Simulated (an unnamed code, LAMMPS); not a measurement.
# A ladder of settings on glassy 67P2O5-33MgO (mol %) (80 atoms)

Aim: see how far forces, energy, pressure and gap of glassy 67P2O5-33MgO (mol %) (80 atoms) move when the settings change, and what each change costs. A setting counts as converged where the r.m.s. difference of forces stays under 1 % of the r.m.s. force.

Method: Kohn-Sham DFT, PBE, PAW (set soft_2), plane waves, in the unnamed code.

Report form: the programs' logs are mostly left out.

**1. Set-up**

The cell holds 80 atoms: 20 P, 5 Mg and 55 O. Cell: a = 10.335 Å, b = 10.335 Å, c = 10.335 Å, α = 90.0°, β = 90.0°, γ = 90.0°. 80 atoms (20 P, 5 Mg, 55 O) placed at random at 2.44 g/cm³, melted at 4000 K for 10 ps at fixed volume with the Morse and Coulomb pair potential with partial charges (Pedone, Malavasi, Menziani, Cormack and Segre, J. Phys. Chem. B 110, 11780 (2006)). Quenched from 4000 K to 300 K at 25 K/ps and fixed volume, held 5 ps.

What the set-up can't give: The quench rate of 25 K/ps far exceeds what a furnace or splat quench reaches, so expect more defects and frozen-in strain than in a real sample. The starting topology of bonds comes from the classical model, and needn't be the one that DFT or experiment would give. Only the Γ point is sampled in the main run, in a cell whose shortest periodic width is 10 Å.

**2. The classical run that made the cell**

A classical potential supplies the starting structure, since it reaches far longer times than DFT.

This step: classical MD, Morse and Coulomb pair potential with partial charges (Pedone, Malavasi, Menziani, Cormack and Segre, J. Phys. Chem. B 110, 11780 (2006)) (LAMMPS 22 Jul 2025 - Update 4).

Input file in.lmp:

```
# melt-quench of P20Mg5O55
units metal
atom_style charge
boundary p p p
region box block 0 10.3354 0 10.3354 0 10.3354
create_box 3 box
mass 1 30.9738   # P
mass 2 24.3050   # Mg
mass 3 15.9990   # O
create_atoms 1 random 20 317138 NULL overlap 1.5 maxtry 2000
create_atoms 2 random 5 317145 NULL overlap 1.5 maxtry 2000
create_atoms 3 random 55 317152 NULL overlap 1.5 maxtry 2000
pair_style hybrid/overlay pedone 5.5 coul/long 8.0
pair_coeff * * coul/long
pair_coeff 1 3 pedone 0.831326 2.585833 1.800790 1   # P-O
pair_coeff 2 3 pedone 0.038908 2.281000 2.586153 5   # Mg-O
pair_coeff 3 3 pedone 0.042395 1.379316 3.618701 22   # O-O
set type 1 charge 3
set type 2 charge 1.2
set type 3 charge -1.2
kspace_style pppm 1.0e-4
neigh_modify delay 0 every 1 check yes
thermo_style custom step time temp pe press density
thermo_modify norm yes
timestep 0.002
thermo 100
min_style cg
minimize 1e-4 1e-4 200 2000
reset_timestep 0
velocity all create 4000 317139 mom yes dist gaussian
fix lim all nve/limit 0.05
fix lan all langevin 4000 4000 0.2 317140 zero yes
thermo 500
run 1000 post no
# [... 7 lines left out ...]
fix md all nvt temp 4000 300 0.2
run 74000 post no
unfix md
thermo 1250
fix md all nvt temp 300 300 0.2
run 2500 post no
unfix md
write_dump all custom glass.dump id type xs ys zs modify sort id
```

The run is started by

```sh
$ lmp -in in.lmp -log none -nocite
```

**3. Plane-wave single point**

This run is the reference for what follows, at a cutoff of 420 eV.

Input file input.yaml:

```yaml
crystal:
  lattice:
    - [10.3354, 0.0, 0.0]
    - [0.0, 10.3354, 0.0]
    - [0.0, 0.0, 10.3354]
  atoms:
    - { symbol: P, position: [0.74976, 0.34122, 0.49433] }
    - { symbol: P, position: [0.91795, 0.63349, 0.91721] }
    - { symbol: P, position: [0.71887, 0.22785, 0.77342] }
    - { symbol: P, position: [0.50043, 0.47973, 0.15892] }
    - { symbol: P, position: [0.14029, 0.3281, 0.39341] }
    - { symbol: P, position: [0.74086, 0.79466, 0.7488] }
    - { symbol: P, position: [0.1786, 0.68371, 0.2263] }
    - { symbol: P, position: [0.44081, 0.69633, 0.38589] }
[... 68 atom lines left out ...]
    - { symbol: O, position: [0.11637, 0.80853, 0.62867] }
    - { symbol: O, position: [0.72838, 0.93062, 0.48317] }
    - { symbol: O, position: [0.25679, 0.45922, 0.90224] }
    - { symbol: O, position: [0.98259, 0.73914, 0.99704] }
kpoints:
  mp_grid: { grid: [1, 1, 1] }
hamiltonian:
  xc: pbe
scf:
  occupations: { method: fermi_dirac, width: 0.05 }
output:
  forces: true
  stress: true
  populations: true
  dos:
    method: { smearing: { sigma: 0.1 } }
    de: 0.1
    projected: { site_lists: { Mg: [Mg], O: [O], P: [P] } }
  eigenvalues: true
  write_density: true
  write_potential: true
  volumetric_format: npy
```

The run is started by

```sh
$ dft run input.yaml --threads 4 --pin off --max-ram 8192MiB --backend cpu --events-out ev --progress --plain --runs-dir out
```

Wall time 14 s (4 threads of Arm Neoverse V2, shared host); peak memory 1.3 GiB; 53 s of CPU time.

The run gave:

- free energy: -55961.3252 eV
- free energy per atom: -699.5166 eV/atom
- SCF cycles: 10
- pressure: -0.4414 GPa
- r.m.s. force component: 1.336 eV/Å
- longest force: 5.121 eV/Å
- Fermi energy: 4.566 eV
- gap (highest filled to lowest empty level): 2.028 eV
- spilling of the projection: 0.01667

The r.m.s. force component of 1.3 eV/Å and the pressure of -0.44 GPa set the scale for the differences below.

**4. Accuracy high**

The program's preset is set to high. The cutoff stays at 420 eV, so this doesn't test the plane-wave basis.

input.yaml, the sections that differ from step 3:

```yaml
output:
  forces: true
  stress: true
  populations: intrinsic
  dos:
    method: { smearing: { sigma: 0.15 } }
    de: 0.1
    projected: { site_lists: { Mg: [Mg], O: [O], P: [P] } }
  eigenvalues: true
accuracy: high
# crystal, kpoints, hamiltonian, scf: as in step 3
```

It took 16 s on 4 threads; peak memory 1.4 GiB.

Forces differ from the reference by 0.013 meV/Å r.m.s., 0.001 % of their size, well within a tolerance of 1 %.

**5. Functional RPBE**

This functional strengthens the gradient correction of exchange, which tends to weaken binding against PBE.

This step: Kohn-Sham DFT, RPBE, PAW (set soft_2), plane waves (unnamed code).

input.yaml, the sections that differ from step 4:

```yaml
hamiltonian:
  xc: rpbe
output:
  forces: true
  stress: true
  populations: intrinsic
  dos:
    method: { smearing: { sigma: 0.1 } }
    de: 0.1
    projected: { site_lists: { Mg: [Mg], O: [O], P: [P] } }
  eigenvalues: true
# crystal, kpoints, scf: as in step 4
# accuracy: removed
```

Elapsed: 13 s, on 4 threads; peak memory 1.3 GiB.

Forces differ from the reference by 76 meV/Å r.m.s., 5.7 % of their size; the pressure by +3.0 GPa and the gap by +0.038 eV.

**6. Cutoff 600 eV**

A higher cutoff tests whether the basis of the reference is converged. It goes from 420 to 600 eV.

This step: Kohn-Sham DFT, PBE, PAW (set soft_2), plane waves (unnamed code).

input.yaml: that of step 5 with these lines changed.

```diff
@@ -10,3 +10,3 @@
 hamiltonian:
-  xc: rpbe
+  xc: pbe
 scf:
@@ -16,3 +16,3 @@
   stress: true
-  populations: intrinsic
+  populations: true
   dos:
@@ -22 +22,3 @@
   eigenvalues: true
+basis:
+  ecutwfc: "600 eV"
```

It took 23 s on 4 threads; peak memory 2 GiB.

Forces differ from the reference by 0.98 meV/Å r.m.s., 0.073 % of their size, well within a tolerance of 1 %; the energy by -4.2 meV/atom. It took 23 s and 10 cycles; the reference's time can't be set against it, since the two runs asked for unlike analyses.

**7. K-mesh 2×2×2**

A denser mesh tests the sampling of the Brillouin zone.

input.yaml: that of step 6 with these lines changed.

```diff
@@ -8,3 +8,3 @@
 kpoints:
-  mp_grid: { grid: [1, 1, 1] }
+  mp_grid: { grid: [2, 2, 2] }
 hamiltonian:
@@ -22,3 +22 @@
   eigenvalues: true
-basis:
-  ecutwfc: "600 eV"
```

It took 2 min on 4 threads; peak memory 6.3 GiB.

Forces differ from the reference by 7.5 meV/Å r.m.s., 0.56 % of their size, within a tolerance of 1 %; the energy by -1.0 meV/atom. It took 2 min and 10 cycles; the reference's time can't be set against it, since the two runs asked for unlike analyses.

**8. Charge -1 (smearing 0.025 eV, spin polarised)**

One electron is added with the atoms held, which probes the frontier levels; spin is allowed. Besides, the occupations change to fermi-dirac smearing of 0.025 eV.

input.yaml, the sections that differ from step 7:

```yaml
total_charge: -1
kpoints:
  mp_grid: { grid: [1, 1, 1] }
scf:
  occupations: { method: fermi_dirac, width: 0.025 }
output:
  forces: true
  stress: true
  populations: true
  dos:
    method: { smearing: { sigma: 0.1 } }
    de: 0.1
    projected: { site_lists: { Mg: [Mg], O: [O], P: [P] } }
  eigenvalues: true
  write_density: true
  write_potential: true
  volumetric_format: npy
magnetization:
  spin_polarized: true
# crystal, hamiltonian: as in step 7
```

Elapsed: 35 s, on 4 threads; peak memory 2.1 GiB.

The program notes that spin was on with no starting moments and the stability of the SCF solution was not settled.

Keys that differ from the reference: magnetization.spin_polarized = true, scf.occupations.width = 0.025 and total_charge = -1.

Forces differ from the reference by 193 meV/Å r.m.s., 14 % of their size. It took 2.5 times the reference's time (shared host, so rough). The charged cell sits on a uniform background, and 2 levels, counted over both spins, are partly filled, with a moment of 0.92 μB; smearing, self-interaction or a start without moments can each leave the charge so.

The run gave:

| Property | Result |
| --- | --- |
| free energy | -55955.6829 eV |
| free energy per atom | -699.4460 eV/atom |
| SCF cycles | 15 |
| pressure | 1.219 GPa |
| r.m.s. force component | 1.308 eV/Å |
| longest force | 5.194 eV/Å |
| Fermi energy | 5.787 eV |
| gap (highest filled to lowest empty level) | 0.1596 eV |
| levels partly filled by over 2 per cent | 2 |
| total moment | 0.9211 μB |
| absolute moment | 0.9998 μB |
| spilling of the projection | 0.01669 |

Length of the force by element and coordination:

```tsv
element	coordination	atoms	mean length of the force (eV/Å)	spread	least	most
Mg	all	5	1.08	0.289	0.782	1.61
O	all	55	1.61	0.859	0.348	3.91
O	1	9	0.900	0.517	0.348	2.03
O	2	43	1.76	0.815	0.360	3.91
O	3	3	1.58	1.16	0.366	3.14
P	all	20	3.12	1.13	0.850	5.19
P	4	17	3.29	0.979	1.56	5.19
P	5	2	2.50	1.65	0.850	4.15
P	6	1	1.53	0	1.53	1.53
```

States in the cell by windows of 1 eV, zero at the Fermi level; the larger projections on atomic orbitals stand beside the total:

```tsv
from (eV)	to (eV)	total up	total down	O p	P p	O s
-10	-9	11.3	11.3	17.0	2.2	2.2
-9	-8	15.2	15.2	24.5	2.6	2.1
-8	-7	22.2	22.2	38.6	2.4	1.9
-7	-6	19.3	19.3	34.0	1.8	1.6
-6	-5	22.9	22.9	41.9	1.5	1.1
-5	-4	21.8	21.8	40.8	1.2	0.5
-4	-3	14.8	14.9	28.1	0.7	0.2
-3	-2	8.2	8.3	15.7	0.3	0.1
-2	-1	0.0	0.0	0.0	0.0	0.0
-1	0	0.8	0.1	0.1	0.1	0.2
0	1	2.1	1.3	0.6	0.5	0.7
1	2	3.1	4.6	1.2	1.5	1.4
2	3	5.2	5.1	1.2	2.1	1.4
3	4	8.8	8.3	2.3	5.6	2.1
4	5	13.6	13.7	3.6	9.0	2.2
```

Between -26 and -10 eV lie 164 more states.

The stored curve holds about 437 of the 481 electrons; the rest, give or take the few that broadening carries across the Fermi level, lie in deeper levels below its range.

The levels nearest the highest filled one (over half full), pooled over k-points and spins:

```tsv
level less the highest filled one (eV)	occupation
-2.47	1
-2.33	1
-2.32	1
-2.10	1
-2.09	1
0	0.961
0.160	0.039
0.903	0
0.950	0
1.09	0
1.16	0
1.31	0
```

Spin density in the ac plane at fractional y = 0.466, with atoms of P and Mg and O within 0.2 Å of it.

Values in units of 1e-2 e/Å³, 13 rows by 16 columns, each cell a mean:
```
 0.1  0.4  0.4  0.1  0.2  0.0  0.0  0.0  0.0  0.0  0.0  0.0  0.0  0.0  0.0  0.3
 0.3  0.1  0.1  0.2  0.1  0.0  0.0  0.0  0.0  0.0  0.0  0.0  0.1  0.2  0.1  0.2
 0.0  0.0  0.0  0.0  0.0  0.0  0.1  0.1  0.0  0.0  0.0  0.0  0.0  0.1  0.1  0.0
 0.0  0.0  0.0  0.0  0.0  0.0  0.0  0.0  0.0  0.0  0.0  0.0  0.0  0.0  0.0  0.0
 0.0  0.0  0.0  0.0  0.0  0.0  0.0  0.0  0.0  0.0  0.0  0.0  0.0  0.0  0.0  0.0
 0.0  0.0  0.0  0.0  0.0  0.0  0.0  0.1  0.0  0.0  0.1  0.1  0.1  0.0  0.0  0.0
 0.0  0.0  0.0  0.0  0.0  0.0  0.0  0.0  0.0  0.0  0.0  0.1 -0.1  1.7  0.3  0.0
 0.8  0.3  0.0  0.0  0.0  0.0  0.0  0.0  0.0  0.0  0.0  0.0  0.1  0.4  0.2  0.2
 0.3  0.1  0.0  0.0  0.0  0.0  0.0  0.0  0.0  0.0  0.0  0.0  0.0  0.0  0.1  0.1
 0.0  0.0  0.0  0.0  0.0  0.0  0.0  0.1  0.2  0.1  0.0  0.0  0.1  0.1  0.1  0.0
 0.0  0.0  0.0  0.0  0.0  0.0  0.1  0.1  0.3  0.2  0.4  0.2  0.6  0.6  0.2  0.0
 0.0  0.0  0.0  0.0  0.0  0.0  0.0  0.0  0.2  0.1  0.2  0.1  0.2  0.3  0.2  0.0
 0.0  0.1  0.1  0.0  0.0  0.0  0.0  0.1  0.0  0.0  0.0  0.0  0.0  0.0  0.0  0.0
```
Columns run along a (10.3 Å), rows up along c (10.3 Å). Atoms in or near the plane, at fractional coordinates: P at (0.50, 0.16), P at (0.80, 0.14), Mg at (0.36, 0.60), O at (0.82, 0.48), O at (0.65, 0.16), O at (0.26, 0.90).

Electrostatic potential energy in the ac plane at fractional y = 0.466, with atoms of P and Mg and O within 0.2 Å of it. With pseudopotentials it is smooth inside the atoms' cores, unlike the true potential.

Ten even steps from '0' (-46 eV) to '9' (11 eV), each cell a mean:
```
55777887788888899999999999998
11455631157778999999999999995
34545620156678999999999999997
88777875687777999999999999999
99989999998733699999999999999
99999999999732599999999999999
99999999988876899999999999999
99999999876788999999999999999
99999998720168999999999999999
99999998600048999999999999999
99999998741368999999998779999
99999999887789999999985115999
99999999999999999999984004899
64589999999999999999998557888
31279999999999999999999999888
53589999999999999999999999998
98999999999999999999999988899
99999999999998778999998876899
99999999999874225766775457899
99999999999850002410230005899
99999999999851002410220003799
99999999999874236765651015899
99999999999975678999886568999
99999999999875689999998889999
```
Columns run along a (10.3 Å; values clipped at the 3rd and 97th percentile), rows up along c (10.3 Å). Atoms in or near the plane, at fractional coordinates: P at (0.50, 0.16), P at (0.80, 0.14), Mg at (0.36, 0.60), O at (0.82, 0.48), O at (0.65, 0.16), O at (0.26, 0.90).

**9. Functional HSE06**

HSE06 mixes in a quarter of exact exchange at short range, which counters self-interaction, at a higher cost.

This step: Kohn-Sham DFT, HSE06, PAW (set soft_2), plane waves (unnamed code).

input.yaml, the sections that differ from step 8:

```yaml
hamiltonian:
  xc: hse06
scf:
  occupations: { method: fermi_dirac, width: 0.05 }
output:
  forces: true
  stress: true
  populations: true
  dos:
    method: { smearing: { sigma: 0.1 } }
    de: 0.1
    projected: { site_lists: { Mg: [Mg], O: [O], P: [P] } }
  eigenvalues: true
# crystal, kpoints: as in step 8
# total_charge: removed
# magnetization: removed
```

Wall time 3.2 min (4 threads); peak memory 2.9 GiB; 12 min of CPU time.

The program notes that the exchange threshold is loose for the stress and the SCF threshold is loose for the stress.

Forces differ from the reference by 322 meV/Å r.m.s., 24 % of their size; the pressure by -6.1 GPa and the gap by +1.7 eV. It took 3.2 min and 17 cycles; the reference's time can't be set against it, since the two runs asked for unlike analyses.

Read from the output:

| Item | Value |
| --- | --- |
| free energy | -55965.0080 eV |
| free energy per atom | -699.5626 eV/atom |
| SCF cycles | 17 |
| pressure | -6.495 GPa |
| r.m.s. force component | 1.377 eV/Å |
| longest force | 5.422 eV/Å |
| Fermi energy | 4.254 eV |
| gap (highest filled to lowest empty level) | 3.764 eV |
| spilling of the projection | 0.01673 |

Length of the force by element and coordination:

```tsv
element	coordination	atoms	mean length of the force (eV/Å)	spread	least	most
Mg	all	5	1.12	0.300	0.784	1.67
O	all	55	1.66	0.819	0.432	3.93
O	1	9	1.45	0.770	0.524	3.29
O	2	43	1.72	0.825	0.432	3.93
O	3	3	1.48	0.747	0.865	2.53
P	all	20	3.42	1.15	1.35	5.42
P	4	17	3.55	0.980	1.51	5.42
P	5	2	3.17	1.82	1.35	4.99
P	6	1	1.66	0	1.66	1.66
```

States in the cell by windows of 1 eV, zero at the Fermi level; the larger projections on atomic orbitals stand beside the total:

```tsv
from (eV)	to (eV)	total	O p	P p	O s
-10	-9	22.0	17.1	2.0	1.9
-9	-8	31.2	25.9	2.4	1.8
-8	-7	43.0	37.7	2.1	1.8
-7	-6	35.7	31.7	1.5	1.4
-6	-5	43.0	39.6	1.3	0.9
-5	-4	41.1	38.5	1.1	0.5
-4	-3	28.0	26.6	0.6	0.2
-3	-2	20.9	19.9	0.5	0.1
-2	-1	1.7	1.7	0.0	0.0
-1	1	0.0	0.0	0.0	0.0
1	2	2.0	0.2	0.3	0.5
2	3	4.0	0.7	0.8	0.7
3	4	6.1	0.8	1.2	1.1
4	5	9.3	0.9	2.1	1.2
```

Between -26 and -10 eV lie 151 more states.

The stored curve holds about 418 of the 480 electrons; the rest, give or take the few that broadening carries across the Fermi level, lie in deeper levels below its range.

The levels nearest the highest filled one (over half full), pooled over k-points and spins:

```tsv
level less the highest filled one (eV)	occupation
-0.516	2
-0.484	2
-0.459	2
-0.384	2
-0.273	2
0	2
3.76	0
4.67	0
4.79	0
5.22	0
5.57	0
5.70	0
```

**10. Dispersion D3(BJ)+ATM**

Semilocal functionals miss long-range dispersion, so a term for it is added. Such a term doesn't depend on the density, so the levels stay.

This step: Kohn-Sham DFT, PBE+D3(BJ) with three-body term, PAW (set soft_2), plane waves (unnamed code).

input.yaml: that of step 9 with these lines changed.

```diff
@@ -10,3 +10,4 @@
 hamiltonian:
-  xc: hse06
+  xc: pbe
+  dispersion: d3bjatm
 scf:
@@ -18,3 +19,3 @@
   dos:
-    method: { smearing: { sigma: 0.1 } }
+    method: { smearing: { sigma: 0.08 } }
     de: 0.1
```

The job ended after 15 s (4 threads; peak memory 1.3 GiB; 56 s of CPU time).

Forces differ from the reference by 10 meV/Å r.m.s., 0.78 % of their size; the pressure by -1.5 GPa.

**11. Cutoff 500 eV**

The basis is enlarged, to see how much basis error the reference still holds. It goes from 420 to 500 eV.

This step: Kohn-Sham DFT, PBE, PAW (set soft_2), plane waves (unnamed code).

input.yaml, the sections that differ from step 10:

```yaml
hamiltonian:
  xc: pbe
output:
  forces: true
  stress: true
  populations: intrinsic
  dos:
    method: { smearing: { sigma: 0.15 } }
    de: 0.1
    projected: { site_lists: { Mg: [Mg], O: [O], P: [P] } }
  eigenvalues: true
basis:
  ecutwfc: "500 eV"
# crystal, kpoints, scf: as in step 10
```

It took 18 s on 4 threads; peak memory 1.6 GiB.

Forces differ from the reference by 0.98 meV/Å r.m.s., 0.073 % of their size, well within a tolerance of 1 %; the energy by -3.6 meV/atom and the pressure by +0.020 GPa.

**12. A changed input**

A doubtful change is made on purpose, to see how the program answers.

input.yaml, the sections that differ from step 11:

```yaml
scf:
  occupations: { method: fermi_dirac, width: 0.05 }
  max_iter: 100
output:
  forces: true
ENCUT: 0.3
# crystal, kpoints, hamiltonian: as in step 11
# basis: removed
```

Wall time 0.02 s (4 threads); peak memory 0.021 GiB.

The run ended with an error.

The program's message: “Error: YAML parse error: error: line 96 column 1: unknown field `ENCUT`, expected one of crystal, accuracy, basis, kpoints, hamiltonian, magnetization, projection, total_charge, correlation, batch, ef …”

The fault in the input: a keyword of another program (ENCUT = 0.3). The fix is to take the foreign keyword out.

**13. The ladder side by side**

Differences are against the plane-wave reference (Kohn-Sham DFT, PBE, PAW (set soft_2), plane waves), whose r.m.s. force component is 1.34 eV/Å. Energies are set beside the reference only for runs with its functional, potentials and electron count. The program adds a Pulay correction for the finite basis to its stress, so pressure follows the cutoff otherwise than in a code without one. Times are for 4 threads of Arm Neoverse V2, shared host. The reference's time includes grids, which some other runs skip.

```tsv
run	Δ force, r.m.s. (meV/Å)	share of r.m.s. force (%)	Δ energy (meV/atom)	Δ pressure (GPa)	Δ gap (eV)	cycles	time	host memory (GiB)
reference	-	-	-	-	-	10	14 s	1.3
accuracy high	0.013	0.001	0	0	0	13	16 s	1.4
functional RPBE	75.8	5.67	-	3.00	0.0377	10	13 s	1.3
cutoff 600 eV	0.979	0.0733	-4.18	0.0175	7.0e-4	10	23 s	2.0
k-mesh 2×2×2	7.55	0.565	-1.00	0.0189	-7.0e-4	10	2 min	6.3
charge -1 (smearing 0.025 eV, spin polarised)	193	14.5	-	-	-	15	35 s	2.1
functional HSE06	322	24.1	-	-6.05	1.74	17	3.2 min	2.9
dispersion D3(BJ)+ATM	10.4	0.780	-	-1.53	0	10	15 s	1.3
cutoff 500 eV	0.981	0.0735	-3.58	0.0204	0.001	10	18 s	1.6
```

[end of part 1 of 2]

[Logs are printed without paths, hosts, clocks, repeated set-up lines and the standing remarks that a program may print on its own settings, such as how far it seeks lower states.]

[Hosts, paths, dates, database ids (printed as entryN), source tags and the programs' standing remarks are cut or masked in the printed files.]
